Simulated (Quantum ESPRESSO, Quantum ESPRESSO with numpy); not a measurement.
## GaN: electron conductivity mass against V/V0, fitted and tested on a withheld row

System: GaN, 1 Ga and 1 N in the cell, space group F-43m. Cell as run: a = 3.179, b = 3.179, c = 3.179 Å, angles 60.0, 60.0, 60.0°, 2 atoms. From the study “GaN: band edges against volume”.

Method: DFT PBEsol, scalar-relativistic, plane waves, GBRV ultrasoft pseudopotentials (Quantum ESPRESSO 7.5). Settings shared by all rows: cutoff 45 Ry, 8×8×8 k-mesh. A parabola through the 5 volumes nearest rest with the conduction minimum at Γ gives dE_g/dlnV = -6.32 eV at V/V0 = 1, and the pressures give a bulk modulus of 191 GPa there, so the gap moves by 33 meV/GPa. Semilocal functionals usually give gaps that are too small, and light masses that are too light along with them. Spin–orbit coupling is left out, which can shift and split bands of the heavier elements.

Symmetry fixes shape and sites; hole masses are thermal values and scatter by a few per cent.

Computed values, one withheld:

```csv
V/V0,electron conductivity mass (m_e)
0.88,?
0.91,0.202
0.94,0.187
0.96,0.177
0.98,0.167
1,0.157
1.02,0.147
1.04,0.137
1.06,0.127
```

**Question.** Fit the rows given and predict the electron conductivity mass at V/V0 = 0.88.

**Law.** The mass of a Γ valley follows the gap, which moves smoothly with u = ln(V/V0), so a parabola in u serves. In symbols, m* = c0 + c1 u + c2 u², with electron conductivity mass in m_e.

**Fit.** Least squares on 8 rows gives c0 = 0.15699, c1 = -0.50028 and c2 = -0.24558.

```csv
V/V0,computed,fit,computed − fit
0.91,0.202,0.2020,0.0000
0.94,0.187,0.1870,0.0000
0.96,0.177,0.1770,0.0000
0.98,0.167,0.1670,0.0000
1,0.157,0.1570,0.0000
1.02,0.147,0.1470,0.0000
1.04,0.137,0.1370,0.0000
1.06,0.127,0.1270,0.0000
```

At V0 the mass is 0.157 mₑ and changes by -3.2 % for each per cent of volume.

**Prediction.** At V/V0 = 0.88 the law predicts 0.2169 m_e. The computed value is 0.218 m_e, 0.0011 above the prediction (0.5 % of it). The row lies beyond the fitted rows, so this is an extrapolation.

Wall times in the study that this comes from, which may hold more runs than are used here (Quantum ESPRESSO's pw.x, PBEsol, GaN, 2 atoms, cutoff 45 Ry), all on 3 MPI ranks of Intel Xeon at 2.80GHz (Skylake/Cascade Lake), shared host:

| run | k-mesh | dense mesh | runs | wall time |
| --- | --- | --- | --- | --- |
| SCF | 8×8×8 | – | 11 | 4.1 to 6 s each |
| cell relaxation | 8×8×8 | – | 1 | 13 s |
| states at fixed density | 16×16×16 | 16×16×16 | 9 | 7.1 to 17 s each |
| bands at fixed density | – | – | 18 | 3.2 to 10 s each |

Each time is that of one step. Some steps read the files of earlier runs, which need not all be listed here.

[Launcher and loader lines and one remark on files are left out of these logs.]

[Logs are printed without paths, hosts, clocks, repeated set-up lines and the standing remarks that a program may print on its own settings, such as how far it seeks lower states.]

[Hosts, paths, dates, database ids (printed as entryN), source tags and the programs' standing remarks are cut or masked in the printed files.]
